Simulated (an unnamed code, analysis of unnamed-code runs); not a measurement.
# Migration in SrAl2S4 (Cccm): H turning about S, charge +1, part 3 of 4

Aim: the barrier of one jump in SrAl2S4 (Cccm) at charge +1: H turning about S. The model is a cell of 56 host atoms with 1 H put in; H is the atom that moves.

unnamed code; plane-wave PAW DFT, PBEsol; nudged elastic band between two relaxed defect structures at fixed charge in a uniform background.

So far: Set-up; Relaxation of the start point, charge +1; Relaxation of the end point, charge +1.

## (4) Nudged elastic band, charge +1

5 movable images are laid between the ends on a pair-potential path, which keeps atoms from colliding in the first guess. Each image feels the true force across the path and a spring force along it. The highest image is set to climb to the top of the path.

This step: plane-wave PAW DFT, PBEsol; nudged elastic band between two relaxed defect structures at fixed charge in a uniform background.

Contents of qp1.neb/input.yaml:

```yaml
crystal:
  lattice:
    - [0.0, 10.36681709, 10.41477452]
    - [5.91708563, 0.0, 10.41477452]
    - [5.91708563, 10.36681709, 0.0]
  atoms:
    - { symbol: Sr, position: [0.37368784, 0.87996058, 0.1228171] }
    - { symbol: Sr, position: [0.37231029, 0.88956187, 0.63341466] }
    - { symbol: Sr, position: [0.87496949, 0.3752174, 0.12593992] }
    - { symbol: Sr, position: [0.87377867, 0.37813517, 0.62787195] }
    - { symbol: Sr, position: [0.12026326, 0.62785511, 0.37896667] }
    - { symbol: Sr, position: [0.0981249, 0.63764572, 0.90600461] }
    - { symbol: Sr, position: [0.62527599, 0.12543279, 0.37657823] }
    - { symbol: Sr, position: [0.62098849, 0.12801753, 0.87694882] }
    - { symbol: Al, position: [0.11686729, 0.88305415, 0.11939112] }
    - { symbol: Al, position: [0.10501991, 0.89205078, 0.62343263] }
    - { symbol: Al, position: [0.61932235, 0.37990999, 0.11769183] }
    - { symbol: Al, position: [0.62288447, 0.38257729, 0.61791282] }
    - { symbol: Al, position: [0.38496315, 0.61879705, 0.36363094] }
    - { symbol: Al, position: [0.37960151, 0.6220317, 0.87944944] }
    - { symbol: Al, position: [0.88074682, 0.12027493, 0.38000013] }
    - { symbol: Al, position: [0.87943531, 0.12018728, 0.88286778] }
    - { symbol: Al, position: [0.36763518, 0.13371541, 0.37124547] }
    - { symbol: Al, position: [0.36789055, 0.13567271, 0.87042659] }
    - { symbol: Al, position: [0.86661594, 0.63127065, 0.3747379] }
    - { symbol: Al, position: [0.86740616, 0.63264277, 0.87182526] }
    - { symbol: Al, position: [0.12702554, 0.37038162, 0.13726492] }
    - { symbol: Al, position: [0.12937119, 0.37430453, 0.63399103] }
    - { symbol: Al, position: [0.62405748, 0.87349222, 0.13597778] }
    - { symbol: Al, position: [0.62987224, 0.87329822, 0.63436126] }
    - { symbol: S, position: [0.32108029, 0.67772761, 0.09142837] }
    - { symbol: S, position: [0.34192429, 0.68678755, 0.56628665] }
    - { symbol: S, position: [0.82251792, 0.1773914, 0.09237274] }
    - { symbol: S, position: [0.82468294, 0.17570028, 0.59118783] }
    - { symbol: S, position: [0.17511815, 0.82637827, 0.40961377] }
    - { symbol: S, position: [0.17488477, 0.82627781, 0.9067581] }
    - { symbol: S, position: [0.6755843, 0.32719048, 0.40948932] }
    - { symbol: S, position: [0.67556686, 0.32272059, 0.90831454] }
    - { symbol: S, position: [0.34033133, 0.16175486, 0.07550066] }
    - { symbol: S, position: [0.34132311, 0.16416071, 0.57429356] }
    - { symbol: S, position: [0.83212337, 0.66090207, 0.08214886] }
    - { symbol: S, position: [0.83918165, 0.6613184, 0.57829341] }
    - { symbol: S, position: [0.15659787, 0.34500254, 0.43031604] }
    - { symbol: S, position: [0.15471121, 0.34540519, 0.93186972] }
    - { symbol: S, position: [0.65792303, 0.84385777, 0.42990231] }
    - { symbol: S, position: [0.65694723, 0.84384938, 0.92862151] }
    - { symbol: S, position: [0.41145449, 0.9218806, 0.33859308] }
    - { symbol: S, position: [0.41580654, 0.92229392, 0.8355364] }
    - { symbol: S, position: [0.91405475, 0.41900209, 0.33779363] }
    - { symbol: S, position: [0.91776209, 0.41893704, 0.83370325] }
    - { symbol: S, position: [0.08189712, 0.08346423, 0.16672157] }
    - { symbol: S, position: [0.08195517, 0.08188071, 0.66903465] }
    - { symbol: S, position: [0.58465246, 0.58318781, 0.15735337] }
    - { symbol: S, position: [0.58168266, 0.58588376, 0.66868937] }
    - { symbol: S, position: [0.08062588, 0.58260101, 0.17383211] }
    - { symbol: S, position: [0.08197913, 0.58617586, 0.6735311] }
    - { symbol: S, position: [0.58141072, 0.08356495, 0.16922269] }
    - { symbol: S, position: [0.58143242, 0.08664411, 0.66912159] }
    - { symbol: S, position: [0.41643342, 0.41859539, 0.33299432] }
    - { symbol: S, position: [0.41152188, 0.42741974, 0.82211619] }
    - { symbol: S, position: [0.9160097, 0.91959366, 0.33316276] }
    - { symbol: S, position: [0.91561606, 0.91722449, 0.83660799] }
    - { symbol: H, position: [0.35494627, 0.57725698, 0.64233436] }
total_charge: 1
basis:
  ecutwfc: 420
  xc_grid: 2
hamiltonian:
  xc: pbesol
kpoints:
  mp_grid: { grid: [1, 1, 1], shift: [0.25, 0.25, 0.25] }
scf:
  occupations: { method: fixed }
  max_iter: 120
output:
  forces: true
neb:
  images: 5
  f_tol: 0.04
  climbing: true
  initial_path: idpp
  max_iterations: 45
  order_check: false
  final_atoms:
    - { symbol: Sr, position: [0.37763032, 0.87490865, 0.12161119] }
    - { symbol: Sr, position: [0.37668512, 0.87719924, 0.62433791] }
[... 3 atom lines left out ...]
    - { symbol: Sr, position: [0.12376527, 0.62289001, 0.87808252] }
[... 3 atom lines left out ...]
    - { symbol: Al, position: [0.02022625, 0.98043503, 0.61137091] }
[... 2 atom lines left out ...]
    - { symbol: Al, position: [0.37913731, 0.62147168, 0.38385755] }
[... 12 atom lines left out ...]
    - { symbol: S, position: [0.3484916, 0.65201579, 0.58745292] }
[... 2 atom lines left out ...]
    - { symbol: S, position: [0.17786827, 0.82270092, 0.40524568] }
    - { symbol: S, position: [0.17901184, 0.82140663, 0.90563662] }
[... 10 atom lines left out ...]
    - { symbol: S, position: [0.41384475, 0.91939476, 0.33660483] }
[... 4 atom lines left out ...]
    - { symbol: S, position: [0.07300925, 0.09068042, 0.66524915] }
[... 3 atom lines left out ...]
    - { symbol: S, position: [0.08209107, 0.58575442, 0.66908863] }
[... 5 atom lines left out ...]
    - { symbol: S, position: [0.91035945, 0.9276728, 0.82870257] }
    - { symbol: H, position: [0.21366925, 0.78304188, 0.64729065] }
```

Started as:

```console
$ dft run input.yaml --threads 4 --pin off --max-ram 7536MiB --backend cpu --events-out ev --progress --plain --runs-dir out
```

Numbers of over 12 decimals in the logs are rounded to 6 here.

What it wrote:

```text
[...]
Warning: neb: disabling space-group detection — the band's intermediate images generally break the endpoint symmetry, so the full k-mesh is solved, and no spatial operation symmetrises the density, except that a semilocal band can use its path's symmetry [...]
[...]
parallel-image band execution: 3 concurrent image workers
NEB image 0
Crystal: 57 atoms, lattice volume = 1277.713 Å³
Basis set: ecut = 420 eV, 24919 PW (Γ), exchange–correlation on 200×162×160 points (8 copies of the dense FFT grid, shifted against one another)
Bands: 217, of which v1, the nominal top of the filled ones, is band 160 counted from 1 (159 counted from 0)
Symmetry: 1 space group operations
k-points: 1
[...]
SCF iter   1: F=—  HF=-64750.484221 eV  |F-HF|=—  |Δ(HF+E_count)|=         —  Δρ=3.38e-3  dr2=2.77e-1  ethr=1.77e-3  ⟨swp⟩=9.0  Hψ=753  notcnv=0  defer=54
[...]
SCF iter   9: F=-64750.402682 eV  HF=-64750.402682 eV  |F-HF|=8.57e-9  |Δ(HF+E_count)|=   2.51e-7  Δρ=7.28e-7  dr2=1.34e-8  ethr=3.13e-11  ⟨swp⟩=4.0  Hψ=693  notcnv=0
SCF 1 converged in 9 iterations: F = -64750.402682 eV  dr2 = 1.34e-8
[...]
NSCF: frozen V_eff on 1 k-points
NEB image 6
SCF iter   1: F=—  HF=-64750.549886 eV  |F-HF|=—  |Δ(HF+E_count)|=         —  Δρ=3.34e-3  dr2=2.74e-1  ethr=1.77e-3  ⟨swp⟩=8.0  Hψ=756  notcnv=0  defer=53
[...]
SCF iter   8: F=-64750.468646 eV  HF=-64750.468645 eV  |F-HF|=1.04e-7  |Δ(HF+E_count)|=   9.72e-7  Δρ=1.62e-6  dr2=8.17e-8  ethr=3.13e-11  ⟨swp⟩=5.0  Hψ=763  notcnv=0
SCF 2 converged in 8 iterations: F = -64750.468646 eV  dr2 = 8.17e-8
[...]
NEB end point (image 0): max|allowed force component| = 8.143e-3 eV/Å (the criterion of neb.relax_end_points is 1.000e-2)
NEB end point (image 6): max|allowed force component| = 1.347e-2 eV/Å (the criterion of neb.relax_end_points is 1.000e-2)
NEB image 1
SCF iter   1: F=—  HF=-64750.290295 eV  |F-HF|=—  |Δ(HF+E_count)|=         —  Δρ=3.31e-3  dr2=2.62e-1  ethr=1.77e-3  ⟨swp⟩=8.0  Hψ=767  notcnv=0  defer=52
[...]
SCF iter   9: F=-64750.215160 eV  HF=-64750.215160 eV  |F-HF|=5.99e-9  |Δ(HF+E_count)|=   2.00e-7  Δρ=6.62e-7  dr2=9.72e-9  ethr=3.13e-11  ⟨swp⟩=4.0  Hψ=693  notcnv=0
SCF 3 converged in 9 iterations: F = -64750.215160 eV  dr2 = 9.72e-9
NEB image 2
SCF iter   1: F=—  HF=-64749.968873 eV  |F-HF|=—  |Δ(HF+E_count)|=         —  Δρ=3.27e-3  dr2=2.57e-1  ethr=1.77e-3  ⟨swp⟩=6.0  Hψ=754  notcnv=0  defer=55
[...]
SCF iter   9: F=-64749.895118 eV  HF=-64749.895118 eV  |F-HF|=4.88e-9  |Δ(HF+E_count)|=   1.94e-7  Δρ=6.43e-7  dr2=9.17e-9  ethr=3.13e-11  ⟨swp⟩=4.0  Hψ=693  notcnv=0
SCF 4 converged in 9 iterations: F = -64749.895118 eV  dr2 = 9.17e-9
NEB image 3
SCF iter   1: F=—  HF=-64749.891324 eV  |F-HF|=—  |Δ(HF+E_count)|=         —  Δρ=3.42e-3  dr2=2.93e-1  ethr=1.77e-3  ⟨swp⟩=6.0  Hψ=770  notcnv=0  defer=55
[...]
SCF iter   9: F=-64749.807557 eV  HF=-64749.807557 eV  |F-HF|=4.52e-9  |Δ(HF+E_count)|=   2.41e-7  Δρ=5.69e-7  dr2=8.90e-9  ethr=3.13e-11  ⟨swp⟩=4.0  Hψ=693  notcnv=0
SCF 5 converged in 9 iterations: F = -64749.807557 eV  dr2 = 8.90e-9
NEB image 4
SCF iter   1: F=—  HF=-64750.088566 eV  |F-HF|=—  |Δ(HF+E_count)|=         —  Δρ=3.45e-3  dr2=2.97e-1  ethr=1.77e-3  ⟨swp⟩=6.0  Hψ=781  notcnv=0  defer=52
[...]
SCF iter   9: F=-64750.002560 eV  HF=-64750.002560 eV  |F-HF|=1.32e-9  |Δ(HF+E_count)|=   1.91e-7  Δρ=6.11e-7  dr2=1.07e-8  ethr=3.13e-11  ⟨swp⟩=4.0  Hψ=637  notcnv=0
SCF 6 converged in 9 iterations: F = -64750.002560 eV  dr2 = 1.07e-8
NEB image 5
SCF iter   1: F=—  HF=-64750.379235 eV  |F-HF|=—  |Δ(HF+E_count)|=         —  Δρ=3.33e-3  dr2=2.71e-1  ethr=1.77e-3  ⟨swp⟩=7.0  Hψ=756  notcnv=0  defer=54
[...]
SCF iter   9: F=-64750.298988 eV  HF=-64750.298988 eV  |F-HF|=1.07e-9  |Δ(HF+E_count)|=   1.86e-7  Δρ=6.81e-7  dr2=1.50e-8  ethr=3.13e-11  ⟨swp⟩=4.0  Hψ=637  notcnv=0
SCF 7 converged in 9 iterations: F = -64750.298988 eV  dr2 = 1.50e-8
NEB iter   1: max|band force component| = 9.238e-1 eV/Å  barrier→ = 0.5951 eV  barrier← = 0.6611 eV  Δτ_max = 0.2000 Å  (62 SCF iters)
NEB image 1
[...]
SCF iter   8: F=-64750.299294 eV  HF=-64750.299294 eV  |F-HF|=3.92e-8  |Δ(HF+E_count)|=   3.49e-7  Δρ=1.05e-6  dr2=3.15e-8  ethr=3.13e-11  ⟨swp⟩=4.0  Hψ=701  notcnv=0
SCF 8 converged in 8 iterations: F = -64750.299294 eV  dr2 = 3.15e-8
NEB image 2
[...]
SCF iter   8: F=-64750.057730 eV  HF=-64750.057730 eV  |F-HF|=7.74e-8  |Δ(HF+E_count)|=   1.06e-6  Δρ=1.67e-6  dr2=8.13e-8  ethr=3.13e-11  ⟨swp⟩=5.0  Hψ=795  notcnv=0
SCF 9 converged in 8 iterations: F = -64750.057730 eV  dr2 = 8.13e-8
NEB image 3
[...]
SCF iter   8: F=-64749.918178 eV  HF=-64749.918178 eV  |F-HF|=8.74e-8  |Δ(HF+E_count)|=   1.12e-6  Δρ=1.57e-6  dr2=7.89e-8  ethr=3.13e-11  ⟨swp⟩=5.0  Hψ=796  notcnv=0
SCF 10 converged in 8 iterations: F = -64749.918178 eV  dr2 = 7.89e-8
NEB image 4
[...]
SCF iter   8: F=-64750.112316 eV  HF=-64750.112316 eV  |F-HF|=3.40e-8  |Δ(HF+E_count)|=   2.84e-7  Δρ=1.02e-6  dr2=3.28e-8  ethr=3.13e-11  ⟨swp⟩=4.0  Hψ=700  notcnv=0
SCF 11 converged in 8 iterations: F = -64750.112316 eV  dr2 = 3.28e-8
NEB image 5
[...]
SCF iter   7: F=-64750.368877 eV  HF=-64750.368877 eV  |F-HF|=7.71e-8  |Δ(HF+E_count)|=   5.44e-7  Δρ=1.73e-6  dr2=7.97e-8  ethr=3.13e-11  ⟨swp⟩=3.0  Hψ=833  notcnv=0
SCF 12 converged in 7 iterations: F = -64750.368877 eV  dr2 = 7.97e-8
NEB iter   2: max|band force component| = 4.686e-1 eV/Å  barrier→ = 0.4845 eV  barrier← = 0.5505 eV  CI = image 3  Δτ_max = 0.1994 Å  (39 SCF iters)
NEB image 1
[...]
SCF iter   7: F=-64750.332940 eV  HF=-64750.332940 eV  |F-HF|=4.29e-8  |Δ(HF+E_count)|=   2.57e-7  Δρ=1.20e-6  dr2=3.63e-8  ethr=3.13e-11  ⟨swp⟩=5.0  Hψ=702  notcnv=0
SCF 13 converged in 7 iterations: F = -64750.332940 eV  dr2 = 3.63e-8
NEB image 2
[...]
SCF iter   7: F=-64750.164156 eV  HF=-64750.164155 eV  |F-HF|=7.88e-8  |Δ(HF+E_count)|=   3.14e-7  Δρ=1.32e-6  dr2=4.35e-8  ethr=3.13e-11  ⟨swp⟩=5.0  Hψ=797  notcnv=0
SCF 14 converged in 7 iterations: F = -64750.164156 eV  dr2 = 4.35e-8
NEB image 3
[...]
SCF iter   7: F=-64749.976221 eV  HF=-64749.976221 eV  |F-HF|=7.53e-9  |Δ(HF+E_count)|=   4.83e-7  Δρ=1.97e-6  dr2=7.86e-8  ethr=3.13e-11  ⟨swp⟩=5.0  Hψ=794  notcnv=0
SCF 15 converged in 7 iterations: F = -64749.976221 eV  dr2 = 7.86e-8
NEB image 4
[...]
NEB iter   9: max|band force component| = 4.006e-2 eV/Å  barrier→ = 0.2874 eV  barrier← = 0.3534 eV  CI = image 3  Δτ_max = 0.0444 Å  (27 SCF iters)
NEB iter  10: max|band force component| = 4.230e-2 eV/Å  barrier→ = 0.2869 eV  barrier← = 0.3529 eV  CI = image 3  Δτ_max = 0.0166 Å  (26 SCF iters)
NEB image 1
[...]
SCF iter   5: F=-64750.348997 eV  HF=-64750.348996 eV  |F-HF|=1.51e-8  |Δ(HF+E_count)|=   1.67e-7  Δρ=1.31e-6  dr2=4.12e-8  ethr=3.13e-11  ⟨swp⟩=4.0  Hψ=693  notcnv=0
SCF 53 converged in 5 iterations: F = -64750.348997 eV  dr2 = 4.12e-8
NEB image 2
[...]
SCF iter   5: F=-64750.387535 eV  HF=-64750.387535 eV  |F-HF|=1.55e-8  |Δ(HF+E_count)|=   1.24e-7  Δρ=2.08e-6  dr2=7.80e-8  ethr=3.13e-11  ⟨swp⟩=5.0  Hψ=797  notcnv=0
SCF 54 converged in 5 iterations: F = -64750.387535 eV  dr2 = 7.80e-8
NEB image 3
[...]
SCF iter   5: F=-64750.115981 eV  HF=-64750.115981 eV  |F-HF|=5.61e-9  |Δ(HF+E_count)|=   2.69e-8  Δρ=1.16e-6  dr2=2.61e-8  ethr=3.13e-11  ⟨swp⟩=5.0  Hψ=694  notcnv=0
SCF 55 converged in 5 iterations: F = -64750.115981 eV  dr2 = 2.61e-8
NEB image 4
[...]
SCF iter   5: F=-64750.256862 eV  HF=-64750.256862 eV  |F-HF|=6.48e-9  |Δ(HF+E_count)|=   1.59e-8  Δρ=7.76e-7  dr2=1.03e-8  ethr=3.13e-11  ⟨swp⟩=4.0  Hψ=636  notcnv=0
SCF 56 converged in 5 iterations: F = -64750.256862 eV  dr2 = 1.03e-8
NEB image 5
[...]
SCF iter   4: F=-64750.422610 eV  HF=-64750.422610 eV  |F-HF|=5.66e-9  |Δ(HF+E_count)|=   6.93e-9  Δρ=8.93e-7  dr2=1.83e-8  ethr=3.13e-11  ⟨swp⟩=5.0  Hψ=657  notcnv=0
SCF 57 converged in 4 iterations: F = -64750.422610 eV  dr2 = 1.83e-8
NEB image 1
[...]
NEB image 2
[...]
NEB image 4
[...]
NEB image 5
[...]
NEB image 3
[...]
the band table was solved once a step of the walk had ended and its energy, with any forces and stress, was formed, with the checks that follow a solve (1192 applications of the Hamiltonian). They found nothing against the state; [...]
NEB iter  11: max|band force component| = 1.360e-2 eV/Å  barrier→ = 0.2867 eV  barrier← = 0.3527 eV  CI = image 3  Δτ_max = 0.0000 Å  (24 SCF iters)
SCF converged after 5 iterations
Free energy (F): -64750.115981 eV
[...]
Internal energy: -64750.115981 eV  (E = F + TS)
E sigma→0 (E₀):  -64750.115981 eV
Fermi energy:    4.383264 eV
[...]
--- Forces (eV/Å), atoms counted from 1 ---
  atom   1  Sr     0.00007902     0.00012371     0.00030800
  atom   2  Sr     0.00043273     0.00056859     0.00025198
  [... 3 atoms left out ...]
  atom   6  Sr     0.00470960    -0.00221746     0.00008774
  [... 3 atoms left out ...]
  atom  10  Al    -0.00156157    -0.00162287    -0.00157345
  [... 2 atoms left out ...]
  atom  13  Al     0.00389114     0.00235299    -0.00059700
  [... 12 atoms left out ...]
  atom  26  S     -0.00197635    -0.00400862     0.00301248
  [... 2 atoms left out ...]
  atom  29  S     -0.00213851    -0.00093167    -0.00103975
  atom  30  S      0.00045257    -0.00065283     0.00099999
  [... 15 atoms left out ...]
  atom  46  S      0.00023491    -0.00044946     0.00098891
  [... 9 atoms left out ...]
  atom  56  S     -0.00315928     0.00214240    -0.00217692
  atom  57  H     -0.00029118     0.00051875    -0.00283190
  max |Σ_I F_I| component: 2.92e-5 eV/Å
--- Band table (eV) ---
[...]
this run last wrote the band of iteration 11 to <dir>
--- NEB band (7 images, 11 band iterations, 383 SCF iterations) ---
  forward barrier  = 0.286701 eV
  backward barrier = 0.352664 eV
  climbing image's point = of an order that was not read
  energies are F+E_penalty+E_count in eV, relative to image 0
  image     s (Å)  Δ vs image 0  max|band force component| (eV/Å)
      0    0.0000      0.000000                                 —
      1    0.9256      0.053686                          3.686e-3
      2    1.8512      0.015148                          1.360e-2
  *   3    2.7768      0.286701                          4.913e-3
      4    3.3763      0.145821                          3.944e-3
      5    3.9759     -0.019927                          1.403e-3
      6    4.5754     -0.065963                                 —
  climbing-image geometry (image 3):
  cell:  # Å, volume = 1277.7125 Å³
    - [0.0, 10.36681709, 10.41477452]
    - [5.91708563, 0.0, 10.41477452]
    - [5.91708563, 10.36681709, 0.0]
  atoms:
    - { symbol: Sr, position: [0.379520, 0.877295, 0.118430] }
    - { symbol: Sr, position: [0.368691, 0.885674, 0.631387] }
    - { symbol: Sr, position: [0.876241, 0.376727, 0.128578] }
    - { symbol: Sr, position: [0.871157, 0.386460, 0.631244] }
    - { symbol: Sr, position: [0.125073, 0.624925, 0.374047] }
    - { symbol: Sr, position: [0.114407, 0.629751, 0.897504] }
    - { symbol: Sr, position: [0.624434, 0.127465, 0.379086] }
    - { symbol: Sr, position: [0.618964, 0.129366, 0.884896] }
    - { symbol: Al, position: [0.122188, 0.880485, 0.118053] }
    - { symbol: Al, position: [0.057165, 0.948468, 0.611583] }
    - { symbol: Al, position: [0.618571, 0.384952, 0.119971] }
    - { symbol: Al, position: [0.623442, 0.377156, 0.623949] }
    - { symbol: Al, position: [0.382540, 0.623780, 0.370096] }
    - { symbol: Al, position: [0.384502, 0.618162, 0.879689] }
    - { symbol: Al, position: [0.889612, 0.113207, 0.377287] }
    - { symbol: Al, position: [0.877841, 0.125774, 0.885577] }
    - { symbol: Al, position: [0.368444, 0.133202, 0.372908] }
    - { symbol: Al, position: [0.369942, 0.133760, 0.870231] }
    - { symbol: Al, position: [0.867721, 0.632468, 0.372931] }
    - { symbol: Al, position: [0.869700, 0.634624, 0.873739] }
    - { symbol: Al, position: [0.129231, 0.369376, 0.137197] }
    - { symbol: Al, position: [0.131295, 0.374110, 0.634415] }
    - { symbol: Al, position: [0.627006, 0.873186, 0.137579] }
    - { symbol: Al, position: [0.629812, 0.873793, 0.633102] }
    - { symbol: S, position: [0.326967, 0.676294, 0.089493] }
    - { symbol: S, position: [0.320933, 0.668296, 0.588241] }
    - { symbol: S, position: [0.822287, 0.180539, 0.094500] }
    - { symbol: S, position: [0.838780, 0.164011, 0.588377] }
    - { symbol: S, position: [0.177466, 0.827092, 0.397859] }
    - { symbol: S, position: [0.178830, 0.822666, 0.907445] }
    - { symbol: S, position: [0.682460, 0.319306, 0.413630] }
    - { symbol: S, position: [0.675098, 0.328798, 0.909951] }
    - { symbol: S, position: [0.341271, 0.159528, 0.076450] }
    - { symbol: S, position: [0.340949, 0.162163, 0.577221] }
    - { symbol: S, position: [0.838254, 0.662873, 0.080514] }
    - { symbol: S, position: [0.840587, 0.663487, 0.576160] }
    - { symbol: S, position: [0.157960, 0.345245, 0.431178] }
    - { symbol: S, position: [0.157356, 0.344620, 0.931357] }
    - { symbol: S, position: [0.657437, 0.843739, 0.429512] }
    - { symbol: S, position: [0.659161, 0.844092, 0.930277] }
    - { symbol: S, position: [0.413787, 0.920838, 0.338419] }
    - { symbol: S, position: [0.416491, 0.921581, 0.833185] }
    - { symbol: S, position: [0.916001, 0.418896, 0.338105] }
    - { symbol: S, position: [0.918702, 0.422086, 0.835654] }
    - { symbol: S, position: [0.086460, 0.081989, 0.163971] }
    - { symbol: S, position: [0.076469, 0.093525, 0.667800] }
    - { symbol: S, position: [0.584689, 0.586130, 0.165158] }
    - { symbol: S, position: [0.584233, 0.582169, 0.664693] }
    - { symbol: S, position: [0.083183, 0.581584, 0.172590] }
    - { symbol: S, position: [0.083118, 0.588116, 0.671646] }
    - { symbol: S, position: [0.581749, 0.084629, 0.172141] }
    - { symbol: S, position: [0.583522, 0.085175, 0.670080] }
    - { symbol: S, position: [0.416258, 0.422406, 0.331468] }
    - { symbol: S, position: [0.421018, 0.415704, 0.834934] }
    - { symbol: S, position: [0.920685, 0.916249, 0.330489] }
    - { symbol: S, position: [0.913077, 0.926195, 0.832265] }
    - { symbol: H, position: [0.215104, 0.657446, 0.631527] }
```

The job ended after 15 min (4 threads of Arm Neoverse V1, shared host; peak memory 4.8 GiB).

Images along the path:

```
image  path (Å)  energy (eV)      H57: x, y, z (Å)
    0     0.000       0.0000  7.216, 10.339, 9.709
    1     0.926       0.0537   7.108, 9.606, 9.261
    2     1.851       0.0151   7.279, 8.927, 8.846
    3     2.777       0.2867   7.627, 8.777, 9.087
    4     3.376       0.1458   7.946, 8.751, 9.419
    5     3.976      -0.0199   8.302, 8.816, 9.852
    6     4.575      -0.0660  8.463, 8.925, 10.381
```

Read from the output:

| Item | Value |
| --- | --- |
| free energy | -64750.1160 eV |
| barrier forward | 0.2867 eV |
| barrier backward | 0.3527 eV |
| end less start | -0.06596 eV |
| hop length | 2.001 Å |

Track of the atom that was set to move:

| image | x (Å) | y (Å) | z (Å) | nearest neighbour | distance (Å) |
| --- | --- | --- | --- | --- | --- |
| 0 | 7.216 | 10.34 | 9.709 | S | 1.379 |
| 1 | 7.108 | 9.606 | 9.261 | S | 1.366 |
| 2 | 7.279 | 8.927 | 8.846 | S | 1.422 |
| 3 | 7.627 | 8.777 | 9.087 | S | 1.391 |
| 4 | 7.946 | 8.751 | 9.419 | S | 1.377 |
| 5 | 8.302 | 8.816 | 9.852 | S | 1.376 |
| 6 | 8.463 | 8.925 | 10.38 | S | 1.372 |

The band met its tolerance of 0.04 eV/Å after 11 iterations, with image 3 on top (the start counts as 0). H57, which moves farthest between the ends, has 1 S at 1.38 Å nearest at the start and 1 S at 1.39 Å at the top. The path has 2 maxima, and only the highest was climbed; it lies 0.27 eV above the dip at image 2.

[end of part 3 of 4]

[Logs are printed without paths, hosts, clocks, repeated set-up lines and the standing remarks that a program may print on its own settings, such as how far it seeks lower states.]

[Hosts, paths, dates, database ids (printed as entryN), source tags and the programs' standing remarks are cut or masked in the printed files.]
